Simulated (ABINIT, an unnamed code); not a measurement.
# How the form of the self-energy moves the gap of CaO (P6_3/mmc)

How much does the gap of CaO (P6_3/mmc) depend on the approximation to the self-energy?

Method: LDA and many-body steps on it, plane waves, in ABINIT 10.8.3.

## 1. Starting point

It takes space group P6_3/mmc (No. 194, hexagonal). Conventional cell: a = 3.992 Å, b = 3.992 Å, c = 4.785 Å, α = 90.00°, β = 90.00°, γ = 120.00°. Nearest to Ca lie 5 O at 2.30 to 2.39 Å. Nearest to O lie 5 Ca at 2.30 to 2.39 Å. Farther neighbours and most contacts between anions are not listed.

The cell and positions are those that the Materials Project relaxed with its own functionals (PBE, PBE+U or r2SCAN), kept fixed. This is not the form that CaO usually takes at ambient conditions.

## 2. Empty states on the mesh, 3×3×2 mesh, 131 bands

This step: ABINIT 10.8.3; DFT, LDA, plane waves, norm-conserving pseudopotentials.

The sums over transitions need many empty states on a uniform mesh; this step solves for them.

The input, run.abi:

```
acell 3*1.0 Angstrom
rprim 
  3.991975824494 -0.000000000024 0.000000000000
  -1.995987912227 3.457152475317 0.000000000000
  0.000000000000 0.000000000000 4.784840010000
ntypat 2
znucl 20 8
natom 4
typat 1 1 2 2
xred 
  0.333333333333 0.666666666667 0.750000000000
  0.666666666667 0.333333333333 0.250000000000
  0.333333333333 0.666666666667 0.250000000000
  0.666666666667 0.333333333333 0.750000000000
pp_dirpath "pseudos"
pseudos "Ca.upf, O.upf"
ecut 36
ngkpt 3 3 2
nshiftk 1
shiftk 0 0 0
kptopt 1
chksymbreak 0
irdden 1
istwfk *1
nband 131
prtvol 0
optdriver 6
gwr_task "HDIAGO"
paral_kgb 0
occopt 1
indata_prefix "in"
outdata_prefix "out"
tmpdata_prefix "tmp"
```

Run with:

```bash
$ OMP_NUM_THREADS=1 mpirun -n 4 abinit run.abi > log
```

The program printed:

```text
.Version 10.8.3 of ABINIT. v10.8.2 released Aug 2026.

 Symmetries : space group P6_3/m m c (#194); Bravais hP (primitive hexag.)
[... echo of the input left out ...]
== DATASET  1 ==================================================================
-   mpi_nproc: 4, omp_nthreads: 1 (-1 if OMP is not activated)

--- !DatasetInfo
iteration_state: {dtset: 1, }
dimensions: {natom: 4, nkpt: 6, mband: 131, nsppol: 1, nspinor: 1, nspden: 1, mpw: 4632, }
cutoff_energies: {ecut:  36.0, pawecutdg:  -1.0, }
[...]
Direct band gap semiconductor
 Fundamental gap:     3.023 (eV)
   VBM:     3.209 (eV) at k: [ 0.0000E+00,  0.0000E+00,  0.0000E+00]
   CBM:     6.231 (eV) at k: [ 0.0000E+00,  0.0000E+00,  0.0000E+00]
 Direct gap:         3.023 (eV) at k: [ 0.0000E+00,  0.0000E+00,  0.0000E+00]

== END DATASET(S) ==============================================================
================================================================================

 -outvars: echo values of variables after computation  --------
           etotal      0.0000000000E+00
            nband         131
             nkpt           6
          spgroup         194
 [... the other variables as echoed above ...]

 Calculation completed.
```

Elapsed: 2.3 min, on 4 MPI ranks of Arm Neoverse V2, shared host; peak memory 4.8 GiB; 9 min of CPU time.

Numbers from this step:

- gap: 3.023 eV
- k of the valence top: 0, 0, 0
- k of the conduction bottom: 0, 0, 0
- least direct gap: 3.023 eV
- k points computed: 6
- lowest point of the top converged band, above the valence top: 69.7005 eV

On this mesh the gap is 3.023 eV.

The density comes from a self-consistent run that is not shown.

## 3. Screening, 3×3×2 mesh, 59 bands, screening to 114.3 eV

The RPA dielectric matrix is built and inverted for each q.

This step: RPA screening on LDA, plane waves, norm-conserving pseudopotentials.

run.abi, as its differences from that of step 2:

```diff
@@ -22,10 +22,11 @@
 chksymbreak 0
-irdden 1
 istwfk *1
-nband 131
-prtvol 0
-optdriver 6
-gwr_task "HDIAGO"
-paral_kgb 0
 occopt 1
+irdwfk 1
+optdriver 3
+nband 59
+ecuteps 4.2
+inclvkb 2
+awtr 1
+symchi 1
 indata_prefix "in"
```

The program printed:

```text
.Version 10.8.3 of ABINIT. v10.8.2 released Aug 2026.

 Symmetries : space group P6_3/m m c (#194); Bravais hP (primitive hexag.)
[... echo of the input left out ...]
== DATASET  1 ==================================================================
-   mpi_nproc: 4, omp_nthreads: 1 (-1 if OMP is not activated)

--- !DatasetInfo
iteration_state: {dtset: 1, }
dimensions: {natom: 4, nkpt: 6, mband: 59, nsppol: 1, nspinor: 1, nspden: 1, mpw: 4632, }
cutoff_energies: {ecut:  36.0, pawecutdg:  -1.0, }
electrons: {nelect:   3.20000000E+01, charge:   0.00000000E+00, occopt:   1.00000000E+00, tsmear:   1.00000000E-02, }

 SCREENING: Calculation of the susceptibility and dielectric matrices

 Based on a program developped by R.W. Godby, V. Olevano, G. Onida, and L. Reining.
 Incorporated in ABINIT by V. Olevano, G.-M. Rignanese, and M. Torrent.
.Using double precision arithmetic ; gwpc =  8

[... cell and pseudopotentials left out ...]
--------------------------------------------------------------------------------

 ==== K-mesh for the wavefunctions ====
 Number of points in the irreducible wedge :     6
[... list of points left out ...]
 Together with 24 symmetry operations and time-reversal symmetry
 yields    18 points in the full Brillouin Zone.

 ==== Q-mesh for the screening function ====
 Number of points in the irreducible wedge :     6
[... list of points left out ...]
 Together with 24 symmetry operations and time-reversal symmetry
 yields    18 points in the full Brillouin Zone.

 setmesh: FFT mesh size selected  =    24x   24x   36
          total number of points  =        20736

 vcoul_init : cutoff-mode = AUXILIARY_FUNCTION
 q-points for optical limit:   1
     1)      0.000010    0.000020    0.000030

- screening: taking advantage of time-reversal symmetry
- Maximum band index for partially occupied states nbvw = 16
- Remaining bands to be divided among processors   nbcw = 43
- Number of bands treated by each node ~10

 Number of electrons calculated from density =   32.0000; Expected =   32.0000
 average of density, n =  0.071809
 r_s =    1.4925
 omega_plasma =   25.8491 [eV]

 calculating chi0 at frequencies [eV] :
  1    0.000000E+00    0.000000E+00
  2    0.000000E+00    2.584910E+01

--------------------------------------------------------------------------------
  q-point number  1        q = ( 0.000000, 0.000000, 0.000000) [r.l.u.]
--------------------------------------------------------------------------------
[... chi0 elements left out ...]
 For q-point:  0.000010 0.000020 0.000030
  dielectric constant =   3.4479
  dielectric constant without local fields =   3.8338

  Average fulfillment of the sum rule on Im[epsilon] for q-point    1 :     42.43  [%]
[... wings left out ...]
  q-point number  2        q = ( 0.333333, 0.000000, 0.000000) [r.l.u.]
--------------------------------------------------------------------------------
[... chi0 elements left out ...]
  Average fulfillment of the sum rule on Im[epsilon] for q-point    2 :     53.28  [%]

 [... 4 further q-points ...]
```

Wall time 8.1 s (4 MPI ranks); peak memory 0.6 GiB.

This step gave:

```yaml
eps_infinity_with_local_fields_on_this_mesh_along_the_program_s_q_direction: 3.448
the_same_without_local_fields: 3.834
plasma_frequency: 25.85 eV
plane_waves_in_the_screening_matrix: 177
```

Local fields lower ε∞ by 10 %. On a Γ-centred mesh this coarse the value itself is usually too large, while a short band sum pulls it down.

## 4. G0W0, Godby-Needs plasmon pole

The self-energy is evaluated for the states that the input lists, and the levels follow from it, in one-shot runs by the linearised quasiparticle equation.

This step: G0W0 on LDA, plane waves, norm-conserving pseudopotentials.

run.abi, as its differences from that of step 3:

```diff
@@ -25,8 +25,15 @@
 irdwfk 1
-optdriver 3
+optdriver 4
 nband 59
+gwcalctyp 0
+ecutsigx 36
+symsigma 1
+nkptgw 1
+kptgw 
+  0.0000000000 0.0000000000 0.0000000000
+bdgw 
+  15 19
 ecuteps 4.2
-inclvkb 2
-awtr 1
-symchi 1
+irdscr 1
+ppmodel 1
 indata_prefix "in"
```

The program printed:

```text
.Version 10.8.3 of ABINIT. v10.8.2 released Aug 2026.

 Symmetries : space group P6_3/m m c (#194); Bravais hP (primitive hexag.)
[... echo of the input left out ...]
== DATASET  1 ==================================================================
-   mpi_nproc: 4, omp_nthreads: 1 (-1 if OMP is not activated)

--- !DatasetInfo
iteration_state: {dtset: 1, }
dimensions: {natom: 4, nkpt: 6, mband: 59, nsppol: 1, nspinor: 1, nspden: 1, mpw: 4632, }
cutoff_energies: {ecut:  36.0, pawecutdg:  -1.0, }
electrons: {nelect:   3.20000000E+01, charge:   0.00000000E+00, occopt:   1.00000000E+00, tsmear:   1.00000000E-02, }

 SIGMA: Calculation of the GW corrections

 Based on a program developped by R.W. Godby, V. Olevano, G. Onida, and L. Reining.
 Incorporated in ABINIT by V. Olevano, G.-M. Rignanese, and M. Torrent.
.Using double precision arithmetic ; gwpc =  8

[... cell and pseudopotentials left out ...]
--------------------------------------------------------------------------------

 ==== K-mesh for the wavefunctions ====
 Number of points in the irreducible wedge :     6
[... list of points left out ...]
 Together with 24 symmetry operations and time-reversal symmetry
 yields    18 points in the full Brillouin Zone.

 ==== Q-mesh for screening function ====
 Number of points in the irreducible wedge :     6
[... list of points left out ...]
 Together with 24 symmetry operations and time-reversal symmetry
 yields    18 points in the full Brillouin Zone.

 vcoul_init : cutoff-mode = AUXILIARY_FUNCTION
 q-points for optical limit:   1
     1)      0.000010    0.000020    0.000030
 setmesh: FFT mesh size selected  =    36x   36x   50
          total number of points  =        64800

 Number of electrons calculated from density =   32.0000; Expected =   32.0000
 average of density, n =  0.071809
 r_s =    1.4925
 omega_plasma =   25.8491 [eV]

 === KS Band Gaps ===
  >>>> For spin  1
   Minimum direct gap =   3.0226 [eV], located at k-point      :   0.0000  0.0000  0.0000
   Fundamental gap    =   3.0226 [eV], Top of valence bands at :   0.0000  0.0000  0.0000
                                       Bottom of conduction at :   0.0000  0.0000  0.0000
 SIGMA fundamental parameters:
 PLASMON POLE MODEL  1
 number of plane-waves for SigmaX                 4603
 number of plane-waves for SigmaC and W            177
 number of plane-waves for wavefunctions          4603
 number of bands                                    59
 number of independent spin polarizations            1
 number of spinorial components                      1
 number of k-points in IBZ                           6
 number of q-points in IBZ                           6
 number of symmetry operations                      24
 number of k-points in BZ                           18
 number of q-points in BZ                           18
 number of frequencies for dSigma/dE                 9
 frequency step for dSigma/dE [eV]                0.25
 number of omega for Sigma on real axis              0
 max omega for Sigma on real axis  [eV]           0.00
 zcut for avoiding poles [eV]                     0.10

 EPSILON^-1 parameters (SCR file):
 dimension of the eps^-1 matrix on file            177
 dimension of the eps^-1 matrix used               177
 number of plane-waves for wavefunctions          4603
 number of bands                                    59
 number of q-points in IBZ                           6
 number of frequencies                               2
 number of real frequencies                          1
 number of imag frequencies                          1

 matrix elements of self-energy operator (all in [eV])

 Perturbative Calculation

--- !SelfEnergy_ee
iteration_state: {dtset: 1, }
kpoint     : [   0.000,    0.000,    0.000, ]
spin       : 1
KS_gap     :    3.023
QP_gap     :    4.544
Delta_QP_KS:    1.521
data: !SigmaeeData |
     Band     E0 <VxcDFT>   SigX SigC(E0)      Z dSigC/dE  Sig(E)    E-E0       E
       15   2.107 -17.717 -23.268   4.572   0.782  -0.278 -18.483  -0.766   1.340
       16   3.209 -19.263 -24.613   4.759   0.783  -0.277 -19.726  -0.463   2.746
       17   6.231  -8.815  -4.465  -3.109   0.853  -0.173  -7.757   1.058   7.290
       18   9.232 -13.968  -6.857  -3.703   0.838  -0.193 -11.112   2.856  12.088
       19   9.232 -13.968  -6.857  -3.703   0.838  -0.193 -11.112   2.856  12.088

== END DATASET(S) ==============================================================
================================================================================

 -outvars: echo values of variables after computation  --------
           etotal      0.0000000000E+00
            nband          59
             nkpt           6
          spgroup         194
 [... the other variables as echoed above ...]

 Calculation completed.
```

Run time: 2.8 s. Hardware: 4 MPI ranks; peak memory 0.14 GiB; 11 s of CPU time.

This step gave:

```
G0W0 gap on the points computed              : 4.544 eV
starting gap on the mesh                     : 3.023 eV
k of the valence top                         : 0, 0, 0
k of the conduction bottom                   : 0, 0, 0
Z at the valence top                         : 0.783
Z at the conduction bottom                   : 0.853
least direct G0W0 gap on the computed points : 4.544 eV
```

The gap on the mesh goes from 3.02 eV to 4.54 eV, a correction of +1.52 eV.

## 5. G0W0, von der Linden-Horsch plasmon pole

run.abi, as its differences from that of step 4:

```diff
@@ -37,3 +37,3 @@
 irdscr 1
-ppmodel 1
+ppmodel 3
 indata_prefix "in"
```

The program printed:

```text
.Version 10.8.3 of ABINIT. v10.8.2 released Aug 2026.

 Symmetries : space group P6_3/m m c (#194); Bravais hP (primitive hexag.)
[... echo of the input left out ...]
== DATASET  1 ==================================================================
-   mpi_nproc: 4, omp_nthreads: 1 (-1 if OMP is not activated)

--- !DatasetInfo
iteration_state: {dtset: 1, }
dimensions: {natom: 4, nkpt: 6, mband: 59, nsppol: 1, nspinor: 1, nspden: 1, mpw: 4632, }
cutoff_energies: {ecut:  36.0, pawecutdg:  -1.0, }
electrons: {nelect:   3.20000000E+01, charge:   0.00000000E+00, occopt:   1.00000000E+00, tsmear:   1.00000000E-02, }

 SIGMA: Calculation of the GW corrections

 Based on a program developped by R.W. Godby, V. Olevano, G. Onida, and L. Reining.
 Incorporated in ABINIT by V. Olevano, G.-M. Rignanese, and M. Torrent.
.Using double precision arithmetic ; gwpc =  8

[... cell and pseudopotentials left out ...]
--------------------------------------------------------------------------------

 ==== K-mesh for the wavefunctions ====
 Number of points in the irreducible wedge :     6
[... list of points left out ...]
 Together with 24 symmetry operations and time-reversal symmetry
 yields    18 points in the full Brillouin Zone.

 ==== Q-mesh for screening function ====
 Number of points in the irreducible wedge :     6
[... list of points left out ...]
 Together with 24 symmetry operations and time-reversal symmetry
 yields    18 points in the full Brillouin Zone.

 vcoul_init : cutoff-mode = AUXILIARY_FUNCTION
 q-points for optical limit:   1
     1)      0.000010    0.000020    0.000030
 setmesh: FFT mesh size selected  =    36x   36x   50
          total number of points  =        64800

 Number of electrons calculated from density =   32.0000; Expected =   32.0000
[...]
number of q-points in IBZ                           6
 number of symmetry operations                      24
 number of k-points in BZ                           18
 number of q-points in BZ                           18
 number of frequencies for dSigma/dE                 9
 frequency step for dSigma/dE [eV]                0.25
 number of omega for Sigma on real axis              0
 max omega for Sigma on real axis  [eV]           0.00
 zcut for avoiding poles [eV]                     0.10

 EPSILON^-1 parameters (SCR file):
 dimension of the eps^-1 matrix on file            177
 dimension of the eps^-1 matrix used               177
 number of plane-waves for wavefunctions          4603
 number of bands                                    59
 number of q-points in IBZ                           6
 number of frequencies                               2
 number of real frequencies                          1
 number of imag frequencies                          1

 matrix elements of self-energy operator (all in [eV])

 Perturbative Calculation

--- !SelfEnergy_ee
iteration_state: {dtset: 1, }
kpoint     : [   0.000,    0.000,    0.000, ]
spin       : 1
KS_gap     :    3.023
QP_gap     :    4.444
Delta_QP_KS:    1.421
data: !SigmaeeData |
     Band     E0 <VxcDFT>   SigX SigC(E0)      Z dSigC/dE  Sig(E)    E-E0       E
       15   2.107 -17.717 -23.268   4.420   0.861  -0.161 -18.692  -0.975   1.132
       16   3.209 -19.263 -24.613   4.698   0.855  -0.170 -19.820  -0.557   2.652
       17   6.231  -8.815  -4.465  -3.398   0.909  -0.100  -7.950   0.865   7.096
       18   9.232 -13.968  -6.857  -3.811   0.900  -0.111 -10.999   2.969  12.202
       19   9.232 -13.968  -6.857  -3.811   0.900  -0.111 -10.999   2.969  12.202

== END DATASET(S) ==============================================================
================================================================================

 -outvars: echo values of variables after computation  --------
           etotal      0.0000000000E+00
            nband          59
             nkpt           6
          spgroup         194
 [... the other variables as echoed above ...]

 Calculation completed.
```

Run time: 2.6 s. Hardware: 4 MPI ranks; peak memory 0.15 GiB.

Numbers from this step:

```yaml
g0w0_gap_on_the_points_computed: 4.444 eV
starting_gap_on_the_mesh: 3.023 eV
k_of_the_valence_top: 0, 0, 0
k_of_the_conduction_bottom: 0, 0, 0
z_at_the_valence_top: 0.855
z_at_the_conduction_bottom: 0.909
least_direct_g0w0_gap_on_the_computed_points: 4.444 eV
```

Against G0W0 in ABINIT (3×3×2 mesh, 59 bands, screening to 114.3 eV, Godby-Needs plasmon pole), the gap moves by −0.100 eV.

## 6. G0W0, Hybertsen-Louie plasmon pole

run.abi, as its differences from that of step 5:

```diff
@@ -37,3 +37,3 @@
 irdscr 1
-ppmodel 3
+ppmodel 2
 indata_prefix "in"
```

The program printed:

```text
.Version 10.8.3 of ABINIT. v10.8.2 released Aug 2026.

 Symmetries : space group P6_3/m m c (#194); Bravais hP (primitive hexag.)
[... echo of the input left out ...]
== DATASET  1 ==================================================================
-   mpi_nproc: 4, omp_nthreads: 1 (-1 if OMP is not activated)

--- !DatasetInfo
iteration_state: {dtset: 1, }
dimensions: {natom: 4, nkpt: 6, mband: 59, nsppol: 1, nspinor: 1, nspden: 1, mpw: 4632, }
cutoff_energies: {ecut:  36.0, pawecutdg:  -1.0, }
[...]
17   6.231  -8.815  -4.465  -3.383   0.893  -0.120  -7.952   0.863   7.095
       18   9.232 -13.968  -6.857  -3.889   0.886  -0.129 -11.114   2.855  12.087
       19   9.232 -13.968  -6.857  -3.889   0.886  -0.129 -11.114   2.855  12.087

== END DATASET(S) ==============================================================
================================================================================

 -outvars: echo values of variables after computation  --------
           etotal      0.0000000000E+00
            nband          59
             nkpt           6
          spgroup         194
 [... the other variables as echoed above ...]

 Calculation completed.
```

The job ended after 2.9 s (4 MPI ranks; peak memory 0.15 GiB; 11 s of CPU time).

Numbers from this step:

- G0W0 gap on the points computed: 4.683 eV
- starting gap on the mesh: 3.023 eV
- k of the valence top: 0, 0, 0
- k of the conduction bottom: 0, 0, 0
- least direct G0W0 gap on the computed points: 4.683 eV

Against G0W0 in ABINIT (3×3×2 mesh, 59 bands, screening to 114.3 eV, Godby-Needs plasmon pole), the gap moves by +0.139 eV.

## 7. One-shot Hartree-Fock

This step: one-shot Hartree-Fock on LDA, plane waves, norm-conserving pseudopotentials.

run.abi, as its differences from that of step 6:

```diff
@@ -26,4 +26,4 @@
 optdriver 4
-nband 59
-gwcalctyp 0
+nband 20
+gwcalctyp 5
 ecutsigx 36
@@ -35,5 +35,4 @@
   15 19
-ecuteps 4.2
-irdscr 1
-ppmodel 2
+ixc_sigma 40
+fftgw 31
 indata_prefix "in"
```

The program printed:

```text
.Version 10.8.3 of ABINIT. v10.8.2 released Aug 2026.

 Symmetries : space group P6_3/m m c (#194); Bravais hP (primitive hexag.)
[... echo of the input left out ...]
== DATASET  1 ==================================================================
-   mpi_nproc: 4, omp_nthreads: 1 (-1 if OMP is not activated)

--- !DatasetInfo
iteration_state: {dtset: 1, }
dimensions: {natom: 4, nkpt: 6, mband: 20, nsppol: 1, nspinor: 1, nspden: 1, mpw: 4632, }
cutoff_energies: {ecut:  36.0, pawecutdg:  -1.0, }
[...]
17   6.231  -8.815  -4.465   0.000   1.000   0.000  -4.465   4.350  10.581
       18   9.232 -13.968  -6.857   0.000   1.000   0.000  -6.857   7.111  16.343
       19   9.232 -13.968  -6.857   0.000   1.000   0.000  -6.857   7.111  16.343

== END DATASET(S) ==============================================================
================================================================================

 -outvars: echo values of variables after computation  --------
           etotal      0.0000000000E+00
            nband          20
             nkpt           6
          spgroup         194
 [... the other variables as echoed above ...]

 Calculation completed.
```

The job ended after 2.1 s (4 MPI ranks; peak memory 0.13 GiB).

This step gave:

* quasiparticle gap on the points computed: 12.72 eV
* starting gap on the mesh: 3.023 eV
* k of the valence top: 0, 0, 0
* k of the conduction bottom: 0, 0, 0
* least direct quasiparticle gap on the computed points: 12.72 eV

Against G0W0 in ABINIT (3×3×2 mesh, 59 bands, screening to 114.3 eV, Godby-Needs plasmon pole), the gap moves by +8.178 eV.

[end of part 1 of 2]

[Paths, hosts, dates, memory and timing lines, banners, echoed tables and standing remarks are left out of the program output.]

[Logs are printed without paths, hosts, clocks, repeated set-up lines and the standing remarks that a program may print on its own settings, such as how far it seeks lower states.]

[Runs of the session that timed out or met a known fault of the program may be left out.]

[Hosts, paths, dates, database ids (printed as entryN), source tags and the programs' standing remarks are cut or masked in the printed files.]

[G0W0 gaps are taken among the corrected bands and points alone; a level outside them can change the order at an edge.]

[Where the unnamed code stands beside ABINIT at settings called matched, ABINIT's density can come from a denser mesh and the files from another edition; pairs whose starting gaps differed by over 0.03 eV were left out, so agreement reads better than it is.]
